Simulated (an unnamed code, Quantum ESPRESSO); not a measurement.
Entries from a set of simulations; values are calculated unless marked as measured.

**Mode couplings of MnSe (Fm-3m) in a second program**

It takes space group Fm-3m (No. 225, cubic). Conventional cell: a = 5.223 Å, b = 5.223 Å, c = 5.223 Å, α = 90.00°, β = 90.00°, γ = 90.00°. Nearest to Mn lie 6 Se at 2.61 Å. Se has 6 Mn at 2.61 Å nearest. Farther neighbours and most contacts between anions are not listed.

```yaml
method: DFT PBEsol, scalar-relativistic, plane waves, PAW (and 1 further level or step)
program: the unnamed code and Quantum ESPRESSO 7.5
settings_of_one_run: cutoff 420 eV, 6×6×6 k-mesh, cold occupations, smearing width 0.2 eV, collinear spin, 8×8×8 scattering mesh, electron occupations off, 2×2×2 q-mesh, starting moments 4.27 0 μB
notes: The run is spin-polarised, with a total moment of 4.46 μB a cell (absolute 4.46). The program’s warnings: magnetic order settling ended and stability check not made. The crystal may be a metal at this level alone. The resistivity is not converged: the component that moves most changes by 29 % between the two finest meshes at 300 K. This may be a metal at this level alone: the functional, the spin order or a missing U can close a gap that the real material has. In the run quoted no mode is imaginary at the wavevectors of the 2×2×2 mesh; wavevectors off that mesh are interpolated. Only scattering by harmonic phonons counts; impurities, grain boundaries, magnons and spin disorder and thermal expansion are left out. The magnetic order is the one started from and need not be the ground state.
run: PBEsol, q 2×2×2, k 6×6×6, scattering 8×8×8 (cold smearing of 0.2 eV)
coupling_constant_lambda: spin up: 0.456; spin down: 0.378
log_mean_phonon_energy_omega_log: spin up: 13.3 meV; spin down: 15.5 meV
states_at_the_fermi_level: spin up: 0.462 states/eV/spin/cell; spin down: 0.654 states/eV/spin/cell
resistivity_at_300_k: 18.2 μΩ cm
drude_plasma_energy: spin up: 4.55 eV; spin down: 3.10 eV
resistivity_times_mean_free_path: 10.6 × 10⁻¹⁶ Ω m²
hall_coefficient_at_300_k: 8.7 × 10⁻¹¹ m³/C
change_between_its_two_finest_scattering_meshes: λ 35 %, resistivity at 300 K 29 %
time_of_that_run: 69 s
coupling_lambda_by_gaussian_sums_at_0p2_ev_quantum_espresso_gbrv_cutoff_707_ev_q_2x2x2_k_8x8x8: 1.16
```

On the last rung that gave a resistivity at the base settings (q 2×2×2, k 6×6×6, scattering 8×8×8), MnSe (Fm-3m) has λ = 0.41 and a phonon-limited resistivity of 18.2 μΩ cm at 300 K. Under gradient-corrected functionals ph.x can misplace modes where the density is low; no frozen-phonon run checks these frequencies.

Wall times in the study that this comes from, which may hold more runs than are used here (PBEsol, spin-polarised, MnSe, 2 atoms), on shared hosts:

| program | run | k-mesh | cutoff | q-mesh | dense mesh | hardware | runs | wall time |
| --- | --- | --- | --- | --- | --- | --- | --- | --- |
| unnamed code | SCF | 6×6×6 | 420 eV | – | – | 4 threads of Arm Neoverse N1 | 1 | 1.7 s |
| unnamed code | cell relaxation | 10×10×10 | 420 eV | – | – | 4 threads of Arm Neoverse N1 | 2 | 6 to 15 s each |
| unnamed code | DFPT phonons and electron-phonon coupling | 6×6×6 | 420 eV | 2×2×2 | 8×8×8 | 4 threads of Arm Neoverse N1 | 1 | 69 s |

Each time is that of one step. Some steps read the files of earlier runs, which need not all be listed here.

[Logs are printed without paths, hosts, clocks, repeated set-up lines and the standing remarks that a program may print on its own settings, such as how far it seeks lower states.]

[Hosts, paths, dates, database ids (printed as entryN), source tags and the programs' standing remarks are cut or masked in the printed files.]
